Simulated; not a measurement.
# TlBr (Fm-3m): from the cell to its phonons, part 2 of 3

Aim: the vibrations of TlBr (Fm-3m), their spectra, and whether the structure is stable.

DFT LDA, scalar-relativistic, plane waves, PAW; PAW set soft_1.

So far. Step 4 (Tight relaxation): The forces vanish by symmetry and the pressure is -0.008 GPa, within the tolerances set. The cell now holds 33.10 Å³/atom. The relaxed cell has a = 6.422 Å (conventional setting).

### 5. Zone-centre response

The zone centre comes first: it holds the modes that light can see, as far as symmetry allows. The response to a homogeneous field gives the Born charges and the dielectric tensor.

File input.yaml:

```yaml
crystal:
  lattice:
    - [0.0, 3.2107813411, 3.2107813411]
    - [3.2107813411, 0.0, 3.2107813411]
    - [3.2107813411, 3.2107813411, 0.0]
  atoms:
    - { symbol: Tl, position: [0.0, 0.0, 0.0] }
    - { symbol: Br, position: [0.5, 0.5, 0.5] }
kpoints:
  mp_grid: { grid: [8, 8, 8] }
hamiltonian:
  xc: lda
  pseudopotentials: { kind: paw, paw: { folder: soft_1 }, xc_functional: pbe }
scf:
  occupations: { method: fixed }
output:
  eigenvalues: true
phonons:
  method: dfpt
  dielectric: true
  rigid_motions: translations
```

Launch:

```sh
dft run input.yaml --threads 4 --pin off --max-ram 10240MiB --backend cpu --events-out ev --progress --plain --runs-dir out
```

Numbers of over 12 decimals in the logs are rounded to 6 here.

The log of the run:

```text
[...]
Crystal: 2 atoms, lattice volume = 66.201 Å³
Basis set: ecut = 420 eV, 1291 PW (Γ), exchange–correlation on 64×64×64 points (8 copies of the dense FFT grid, shifted against one another)
Bands: 14, of which v1, the nominal top of the filled ones, is band 10 counted from 1 (9 counted from 0)
Symmetry: 48 space group operations
k-points: 59 of 512 (irreducible under 8 space group operations, time reversal used)
[...]
SCF iter   1: F=—  HF=-13843.962488 eV  |F-HF|=—  |Δ(HF+E_count)|=         —  Δρ=2.90e-2  dr2=1.18e0  ethr=3.10e-3  ⟨swp⟩=4.1  Hψ=3715  notcnv=0  defer=45
[...]
SCF iter   8: F=-13843.509417 eV  HF=-13843.509417 eV  |F-HF|=7.28e-12  |Δ(HF+E_count)|=  4.91e-11  Δρ=1.61e-7  dr2=2.05e-11  ethr=1.00e-12  ⟨swp⟩=7.8  Hψ=5168  notcnv=0
SCF 1 converged in 8 iterations: F = -13843.509417 eV  dr2 = 2.05e-11
[...]
DFPT response loops at Γ: preconditioner auto → none (the input reference at scf.mixing.eps_inf says where Resta's filter doesn't serve); β = 0.50; Broyden in place of MSR1
── the response to a field inside a basis, on 8×8×8 k-points: an SCF that follows is theirs, and a resumed run solves both again ──
Bands: 11, of which v1, the nominal top of the filled ones, is band 10 counted from 1 (9 counted from 0)
k-points: 60 of 512 (irreducible under 12 space group operations)
[...]
Eigensolver: Dense (60 Hₖ)
SCF iter   1: F=—  HF=-13843.508230 eV  |F-HF|=—  |Δ(HF+E_count)|=         —  Δρ=3.97e-5  dr2=2.15e-7  ethr=1.00e-1
[...]
SCF iter   2: F=-13843.508230 eV  HF=-13843.508230 eV  |F-HF|=1.54e-7  |Δ(HF+E_count)|=   4.37e-7  Δρ=1.96e-5  dr2=4.87e-8  ethr=1.08e-9
SCF 1 converged in 2 iterations: F = -13843.508230 eV  dr2 = 4.87e-8
[...]
SCF converged after 8 iterations
Free energy (F): -13843.509417 eV
[...]
Internal energy: -13843.509417 eV  (E = F + TS)
E sigma→0 (E₀):  -13843.509417 eV
Fermi energy:    4.984528 eV
[...]
--- Band table (eV; the first three rows and the last of 59) ---
  k-point 0: bands = [... 6 lower, 0.3558, 2.7832, 2.7832, 2.7832, 11.1786, 11.1786, 11.1786, 12.6976]
  k-point 1: bands = [... 6 lower, 0.0696, 2.8149, 2.8149, 3.1327, 9.9392, 10.5794, 10.5794, 12.5233]
  k-point 2: bands = [... 6 lower, -0.4516, 2.8961, 2.8961, 3.8444, 8.3237, 9.6349, 9.6349, 12.5173]
  k-point 58: bands = [... 6 lower, -0.0435, 1.5718, 1.5718, 3.8781, 8.4858, 9.8193, 9.8193, 13.7535]
--- Phonons (Γ-DFPT): 2 representative perturbations + reference, on 59 of 512 k-points (Σ response iterations 6) ---
  k mesh reduced under 8 symmetry operations, with k and −k counted as one. Each operation leaves every solved perturbation unchanged. A smaller set is not considered because the run solves the response to a homogeneous field
  ASR residual: 1.310e-4 → 0.000e0 eV/Å²; symmetrization residual: 7.070e-6 eV/Å²
  ASR residual per site (eV/Å²): 1.30e-4 1.31e-4
  Γ frequencies (cm⁻¹): 0.00 0.00 0.00 67.57 67.57 67.57
  ε∞ (high-frequency dielectric tensor):
        6.002857     0.000000    -0.000000
        0.000000     6.002857    -0.000000
       -0.000000    -0.000000     6.002857
  ε⁰ (static dielectric tensor: ions relaxed, cell fixed):
       17.222103     0.000000     0.000000
        0.000000    17.222103    -0.000000
        0.000000    -0.000000    17.222103
  ε⁰ − ε∞ (ionic part):
       11.219246     0.000000     0.000000
        0.000000    11.219246    -0.000000
        0.000000    -0.000000    11.219246
  softest optical mode at Γ: 67.57 cm⁻¹; the repairs (sum rule, projections) moved no ω² at Γ by more than (0.77 cm⁻¹)²
  Born effective charges Z* (e; rows j = field, columns β = displacement):
    site 0:
         1.98977    0.00000    0.00000
         0.00000    1.98977    0.00000
        -0.00000   -0.00000    1.98977
    site 1:
        -1.98977   -0.00000   -0.00000
        -0.00000   -1.98977   -0.00000
         0.00000    0.00000   -1.98977
  Z* charge neutrality: 3.023e-3 e pre-enforcement
  solved inside a basis spanned on kpoints, on 8×8×8 k-points, its susceptibility summed on 12×12×12: ε∞ is read to err by 1.9e-2, Z* by 1.6e-2 e (field_mesh: kpoints solves on kpoints); Z* is corrected for what the basis lacks
  optical modes at Γ without the LO–TO term, one row a degenerate level:
      ω (cm⁻¹)  modes    IR ((D/Å)²/amu)
         67.57      3             4.7702
  optical modes at Γ + LO–TO along q̂ = [1.0000, 0.0000, 0.0000]:
      ω (cm⁻¹)  modes    IR ((D/Å)²/amu)
         67.57      2             3.1801
        114.46      1             1.5901
  optical modes at Γ + LO–TO along q̂ = [0.0000, 1.0000, 0.0000]:
      ω (cm⁻¹)  modes    IR ((D/Å)²/amu)
         67.57      2             3.1801
        114.46      1             1.5901
  optical modes at Γ + LO–TO along q̂ = [0.0000, 0.0000, 1.0000]:
      ω (cm⁻¹)  modes    IR ((D/Å)²/amu)
         67.57      2             3.1801
        114.46      1             1.5901
```

Elapsed: 5.2 s, on 4 threads of AMD EPYC 9R45, shared host; peak memory 0.6 GiB; 19 s of CPU time.

The column dr2 measures how far the density is from self-consistency, as an energy; F and HF (Harris–Foulkes) agree once it is small.

This step gave:

* sum-rule residual before enforcement: 1.31e-4 eV/Å²
* miss of the charge sum rule: 0.003023 e
* estimated error of the dielectric tensor: 0.01890
* estimated error of the Born charges: 0.01574 e
* point group: m-3m
* highest optical mode at the zone centre (no LO-TO term): 67.57 cm⁻¹
* lowest optical zone-centre mode: 67.57 cm⁻¹
* mean high-frequency dielectric constant: 6.003
* largest Born charge (third of the trace): 1.990 e
* mean static dielectric constant: 17.22
* top of the zone-centre spectrum with the field: 114.5 cm⁻¹

Without the LO-TO term. Patterns of degenerate modes are one choice out of their space. Modes at Γ, with each element's share of the kinetic energy:

```tsv
mode	frequency (cm⁻¹)	symmetry	Tl %	Br %
1	0.0	acoustic	72	28
2	0.0	acoustic	72	28
3	0.0	acoustic	72	28
4	67.6	T1u	28	72
5	67.6	T1u	28	72
6	67.6	T1u	28	72
```

Displacements in mode 5 (67.6 cm⁻¹), the largest set to 1:
```
Tl1  0.00  0.00 -0.39
Br2  0.00  0.00  1.00
```

Optical modes at the zone centre, without and with the macroscopic field of the longitudinal modes; each column is sorted by frequency, so a row need not hold one and the same mode. Modes with and without the field, by row:

```tsv
rank among optical modes	no field (cm⁻¹)	q along (1, 0, 0) (cm⁻¹)
1	67.6	67.6
2	67.6	67.6
3	67.6	114.5
```

Born charge (rows field, columns displacement) (e), principal values of the symmetric part by kind of site:

```tsv
atom	atoms with these values	low	middle	high	mean
Tl1	1	1.99	1.99	1.99	1.99
Br2	1	-1.99	-1.99	-1.99	-1.99
```

In full for Tl1:

```
1.99 0.00 0.00
0.00 1.99 0.00
0.00 0.00 1.99
```

High-frequency dielectric tensor:

```
6.00 0.00 0.00
0.00 6.00 0.00
0.00 0.00 6.00
```

Static dielectric tensor (ions relaxed, fixed cell):

```
17.22  0.00  0.00
 0.00 17.22  0.00
 0.00  0.00 17.22
```

Transverse modes. Lines of the infrared spectrum (strongest = 100):

```tsv
position (cm⁻¹)	label	relative intensity
68	T1u	100
```

Before it was imposed, the acoustic sum rule was missed by 1.3e-4 eV/Å² and the charge sum rule by 0.0030 e. Small misses are needed for a sound result but don't prove that mesh and cutoff are converged. The lowest optical mode is real, 67.6 cm⁻¹.

### 6. Response at finite wavevector

Stability and thermal properties need the whole zone. Linear response on a 4×4×4 q mesh gives force constants as far as a supercell of that size would, and the tensors from the zone-centre run are typed in so that the long-range dipole term is interpolated apart.

input.yaml, the sections that differ from step 5:

```yaml
phonons:
  method: dfpt
  qmesh: [4, 4, 4]
  temperatures: { t_max: 1000, t_step: 50 }
  qpath:
    path:
      - [[0.0, 0.0, 0.0], [0.5, 0.0, 0.5], [0.625, 0.25, 0.625]]
      - [[0.375, 0.375, 0.75], [0.0, 0.0, 0.0], [0.5, 0.5, 0.5], [0.5, 0.25, 0.75], [0.5, 0.0, 0.5]]
    npoints: 10
  non_analytic_term:
    high_frequency_dielectric_tensor: [[6.0029, 0.0, 0.0], [0.0, 6.0029, 0.0], [0.0, 0.0, 6.0029]]
    born_effective_charges:
      - { species: Tl, tensor: [[1.9898, 0.0, 0.0], [0.0, 1.9898, 0.0], [0.0, 0.0, 1.9898]] }
      - { species: Br, tensor: [[-1.9898, 0.0, 0.0], [0.0, -1.9898, 0.0], [0.0, 0.0, -1.9898]] }
    source: "zone-centre run at this cell"
# crystal, kpoints, hamiltonian, scf, output: as in step 5
```

The log of the run:

```text
[...]
Crystal: 2 atoms, lattice volume = 66.201 Å³
Basis set: ecut = 420 eV, 1291 PW (Γ), exchange–correlation on 64×64×64 points (8 copies of the dense FFT grid, shifted against one another)
Bands: 14, of which v1, the nominal top of the filled ones, is band 10 counted from 1 (9 counted from 0)
Symmetry: 48 space group operations
k-points: 29 of 512
[...]
SCF iter   1: F=—  HF=-13843.962531 eV  |F-HF|=—  |Δ(HF+E_count)|=         —  Δρ=2.90e-2  dr2=1.18e0  ethr=3.10e-3  ⟨swp⟩=4.1  Hψ=1813  notcnv=0  defer=22
[...]
SCF iter   9: F=-13843.509417 eV  HF=-13843.509417 eV  |F-HF|=7.28e-12  |Δ(HF+E_count)|=  2.36e-11  Δρ=5.26e-8  dr2=1.86e-12  ethr=1.00e-12  ⟨swp⟩=6.3  Hψ=2181  notcnv=0
SCF 1 converged in 9 iterations: F = -13843.509417 eV  dr2 = 1.86e-12
[...]
NSCF: frozen V_eff on 29 k-points
[...]
DFPT response loops at q = (0, 0, 0) (fractional): preconditioner auto → none (the input reference at scf.mixing.eps_inf says where Resta's filter doesn't serve); β = 0.50; Broyden in place of MSR1
[...]
SCF converged after 9 iterations
Free energy (F): -13843.509417 eV
[...]
Internal energy: -13843.509417 eV  (E = F + TS)
E sigma→0 (E₀):  -13843.509417 eV
Fermi energy:    4.984526 eV
[...]
--- Band table (eV; the first three rows and the last of 29) ---
  k-point 0: bands = [... 6 lower, 0.3558, 2.7832, 2.7832, 2.7832, 11.1786, 11.1786, 11.1786, 12.6976]
  k-point 1: bands = [... 6 lower, 0.0696, 2.8149, 2.8149, 3.1327, 9.9392, 10.5794, 10.5794, 12.5233]
  k-point 2: bands = [... 6 lower, -0.4516, 2.8961, 2.8961, 3.8444, 8.3237, 9.6349, 9.6349, 12.5173]
  k-point 28: bands = [... 6 lower, -0.0435, 1.5718, 1.5718, 3.8781, 8.4858, 9.8193, 9.8193, 13.7535]
--- Phonons (Γ-DFPT): 2 representative perturbations + reference (Σ response iterations 5) ---
  ASR residual: 1.643e-4 → 0.000e0 eV/Å²; symmetrization residual: 1.362e-5 eV/Å²
  ASR residual per site (eV/Å²): 1.64e-4 3.70e-5
  Γ frequencies (cm⁻¹): 0.00 0.00 0.00 67.57 67.57 67.57
--- Phonons (arbitrary-q DFPT): 8 irreducible q on the 4×4×4 mesh ---
  q = [0.0000, 0.0000, 0.0000] (star 1, of the zone-centre solve; hermiticity 2.82e-5, symmetrization 6.25e-12): -0.00 -0.00 0.00 67.57 67.57 67.57
  q = [0.0000, 0.0000, 0.2500] (star 8, 2 solved perturbations on 288 of 512 k-point pairs; hermiticity 9.64e-6, symmetrization 1.90e-12): 29.65 29.65 43.67 78.65 78.65 112.84
[...]
q = [0.0000, 0.2500, 0.2500] (star 6, 4 solved perturbations in 528 linear systems a pass and spin channel, the states on 164 of 512 k-point pairs; hermiticity 1.75e-5, symmetrization 4.91e-13): 12.29 12.29 55.73 69.43 69.43 96.19
[...]
sum rule: each row above includes the acoustic sum rule's correction from the zone centre's row sums; it moved no ω² by more than (0.47 cm⁻¹)²
  mesh force constants: q→R imaginary residual 4.06e-18; ASR residual 1.643e-4 → 0.000e0 eV/Å²; symmetrization residual 1.776e-15 eV/Å²
  interpolated dispersion: 63 rows × 6 modes
  density of states and harmonic sums: on the 20×20×20 q-mesh, interpolated from the force constants of a 4×4×4 supercell (with the dipole–dipole term of supplied tensors)
  largest difference from the sums on the solved wave vectors: F 7.17e-3 eV, S 1.12e-5 and C_V 4.01e-6 eV/K
  zero-point energy: 0.022117 eV/cell   skipped modes (ω ≤ 0): 3   left out of the sums: 6.25e-5 of the cell's modes: C_V's classical limit lies that fraction below 3 k_B per atom; for a crystal, a wire or a layer, F and S can be off by more, and a phonons.interpolated_qmesh denser along its periods is the remedy for the sampling
```

The job ended after 30 s (4 threads; peak memory 1.2 GiB).

Numbers from this step:

| Item | Value |
| --- | --- |
| sum-rule residual before enforcement | 1.64e-4 eV/Å² |
| lowest frequency on the path | 0 cm⁻¹ |
| highest frequency on the path or at a solved wavevector | 114.5 cm⁻¹ |
| mean frequency | 59.5 cm⁻¹ |
| Debye temperature (second moment) | 121 K |
| logarithmic mean frequency | 52.5 cm⁻¹ |
| lowest mode on the q mesh (acoustic modes at Γ apart) | 12.29 cm⁻¹ |
| zero-point energy per atom | 11.06 meV |
| heat capacity at 300 K | 24.74 J/(mol atoms K) |
| vibrational entropy at 300 K | 59.47 J/(mol atoms K) |

Frequencies (cm⁻¹) solved at each irreducible wavevector; negative means imaginary. Frequencies by wavevector, by row:

```tsv
q in reciprocal lattice units	star	mode 1	mode 2	mode 3	mode 4	mode 5	mode 6
0 0 0	1	0	0	0	67.6	67.6	67.6
0 0 0.25	8	29.6	29.6	43.7	78.7	78.7	112.8
0 0 -0.5	4	39.2	39.2	68.1	86.8	86.8	105
0 0.25 0.25	6	12.3	12.3	55.7	69.4	69.4	96.2
0 0.25 -0.5	24	32.8	37.5	46.4	77.5	79.2	92.4
0 0.25 -0.25	12	18.6	38.7	61	70.1	85.1	100.2
0 -0.5 -0.5	3	14.1	14.1	20.4	64.3	67.1	67.1
0.25 -0.5 -0.25	6	20.3	20.3	49.6	67.2	67.2	91.4
```

Interpolated from a 4×4×4 q mesh, with the LO-TO term (at Γ the limit along the path; where Γ stands inside the path, tables give the limit on arrival). The phonon branches at the labelled points (cm⁻¹):

```tsv
point	branch 1	branch 2	branch 3	branch 4	branch 5	branch 6
Γ	0	0	0	68	68	114
halfway	12	12	56	69	69	96
X	14	14	20	64	67	67
halfway	22	23	27	65	69	75
U	26	33	44	67	75	88
jump to K	26	33	44	67	75	88
halfway	16	36	53	72	83	107
Γ	0	0	0	68	68	114
halfway	30	30	44	79	79	113
L	39	39	68	87	87	105
halfway	36	37	54	80	81	98
W	20	20	50	67	67	91
halfway	18	24	37	66	69	81
X	14	14	20	64	67	67
```

The phonon branches as a text plot (rows in cm⁻¹):

```
    112 |****                    **************
    107 |                       *              ***
    103 |    **                *                  ****
     98 |      *            ***                       **
     93 |                  *                            ****
     88 |       *        **                     ****        *
     83 |                   *****            ***    **       *
     79 |        *      *  *     *          *         **      *
     74 |         **   * **     ****      **            *
     69 |***********************  ********       **      ********
     64 |           *****                      **  *        *****
     60 |                   ****                    **
     55 |      **               *             *       *
     50 |    **  *         *                 *         *****
     45 |                 *      *          *               *
     41 |   *     **     *  ***                 *****        *
     36 |               *  *   ** **       *  **     ***
     31 |                **      *          **          *     *
     26 |  *        *  *****      ***     **
     21 |            ***    ***     *    **              ********
     17 | *      **** *        ***       *                  *****
     12 |   *****    *            ****  *
      7 | **                         *  *
      2 |*                            **
         Γ           X  U|K            Γ         L        W     X
```

Tetrahedra on a 20×20×20 mesh, mean over bins of 1 cm-1. Interpolated from a 4×4×4 q mesh. Table of phonon density of states by wavenumber; read off at these points:

```tsv
wavenumber (cm⁻¹)	phonon density of states (1/cm⁻¹/cell)
2.50	7.0e-5
5.00	3.1e-4
7.50	0.00152
10.00	0.00338
12.50	0.0118
15.00	0.0262
17.50	0.0505
20.00	0.0664
22.50	0.0715
25.00	0.0816
27.50	0.0745
30.00	0.0751
32.50	0.0824
35.00	0.0998
37.50	0.152
38.50	0.216
40.00	0.0331
42.50	0.0191
45.00	0.0255
47.50	0.0359
50.00	0.0518
52.50	0.0596
53.50	0.0748
55.00	0.0552
57.50	0.0444
60.00	0.0303
62.50	0.0102
65.00	0.0122
67.50	0.0468
70.00	0.149
71.50	0.171
72.50	0.140
75.00	0.102
77.50	0.0924
80.00	0.0916
82.50	0.0970
84.50	0.110
85.00	0.104
87.50	0.0202
90.00	0.0254
92.50	0.0391
95.00	0.0443
95.50	0.0458
97.50	0.0457
100.00	0.0407
102.50	0.0370
105.00	0.0323
107.50	0.0226
110.00	0.0193
112.50	0.0180
```

Phonopy on the run's constants, 15x15x15 mesh, Gaussian sigma 2.0 cm-1. Interpolated from a 4×4×4 q mesh. Table of partial phonon density of states by wavenumber; read off at these points; values in 1/cm⁻¹/cell:

```tsv
wavenumber (cm⁻¹)	Br	Tl
-5.0	0	7.8e-6
0.0	5.0e-5	1.3e-4
5.0	1.7e-4	4.6e-4
10.0	0.00158	0.00432
15.0	0.00875	0.0226
20.0	0.0182	0.0446
23.8	0.0209	0.0528
25.0	0.0207	0.0545
30.0	0.0145	0.0601
35.0	0.00985	0.0945
37.7	0.00698	0.115
40.0	0.00468	0.0721
45.0	0.00433	0.0233
50.0	0.00692	0.0424
53.3	0.00768	0.0490
55.0	0.00722	0.0470
60.0	0.00353	0.0256
65.0	0.0122	0.0131
70.0	0.0850	0.0373
71.5	0.0960	0.0382
75.0	0.0813	0.0242
80.0	0.0781	0.0132
83.6	0.0887	0.00843
85.0	0.0826	0.00644
90.0	0.0310	0.00189
95.0	0.0407	0.00167
96.6	0.0423	0.00161
100.0	0.0390	0.00170
105.0	0.0282	0.00256
110.0	0.0164	0.00342
115.0	0.00566	0.00173
120.0	4.0e-5	1.0e-5
125.0	0	0
```

Second derivatives of the energy by pair, one row for each kind of neighbour of each atom listed. Each entry sums the pair over the periodic images of the supercell that the q mesh stands for, and in a polar crystal it holds the long-range dipole part too. Force constants by pair, by row:

```tsv
atom	neighbour	distance (Å)	third of the trace (eV/Å²)	along the pair's line (eV/Å²)
Tl1	itself	0	1.71	–
Tl1	Br	3.211	-0.2422	-0.564
Tl1	Tl	4.541	-0.005	-0.2591
Tl1	Br	5.561	-0.0044	0.0566
Tl1	Tl	6.422	-0.0493	-0.1744
Tl1	Br	7.18	0.0091	0.0666
Br2	itself	0	1.815	–
Br2	Tl	3.211	-0.2422	-0.564
Br2	Br	4.541	0.0269	-0.0847
Br2	Tl	5.561	-0.0044	0.0566
Br2	Br	6.422	-0.141	-0.4013
Br2	Tl	7.18	0.0091	0.0666
```

Harmonic thermodynamic functions per atom, from the density of states. Interpolated from a 4×4×4 q mesh. Thermodynamic functions, by row:

```tsv
T (K)	F_vib (meV/atom)	S (J/mol-atom/K)	C_V (J/mol-atom/K)
0	11.06	0	0
50	7.13	17.9	19.24
100	-6.34	32.85	23.23
200	-49.92	49.48	24.49
300	-106.7	59.47	24.74
400	-172.2	66.6	24.83
500	-244.2	72.14	24.87
600	-321.4	76.68	24.89
700	-402.9	80.52	24.91
800	-488.1	83.84	24.91
900	-576.6	86.78	24.92
1000	-667.9	89.41	24.92
```

Harmonic mean-square displacement, third of the trace. Interpolated from a 4×4×4 q mesh. Mean square displacements, by row:

```tsv
T (K)	Tl1 U_eq (Å²)	Br2 U_eq (Å²)
0	0.00233	0.00346
100	0.01164	0.01231
300	0.03439	0.03561
600	0.06868	0.07097
```

Symmetry leaves 8 wavevectors to solve. The lowest mode among them, the acoustic zeros apart, lies at q = (0, 0.25, 0.25) and is real, 12.3 cm⁻¹.

(Continued in part 3 of 3.)

[Logs are printed without paths, hosts, clocks, repeated set-up lines and the standing remarks that a program may print on its own settings, such as how far it seeks lower states.]

[Hosts, paths, dates, database ids (printed as entryN), source tags and the programs' standing remarks are cut or masked in the printed files.]
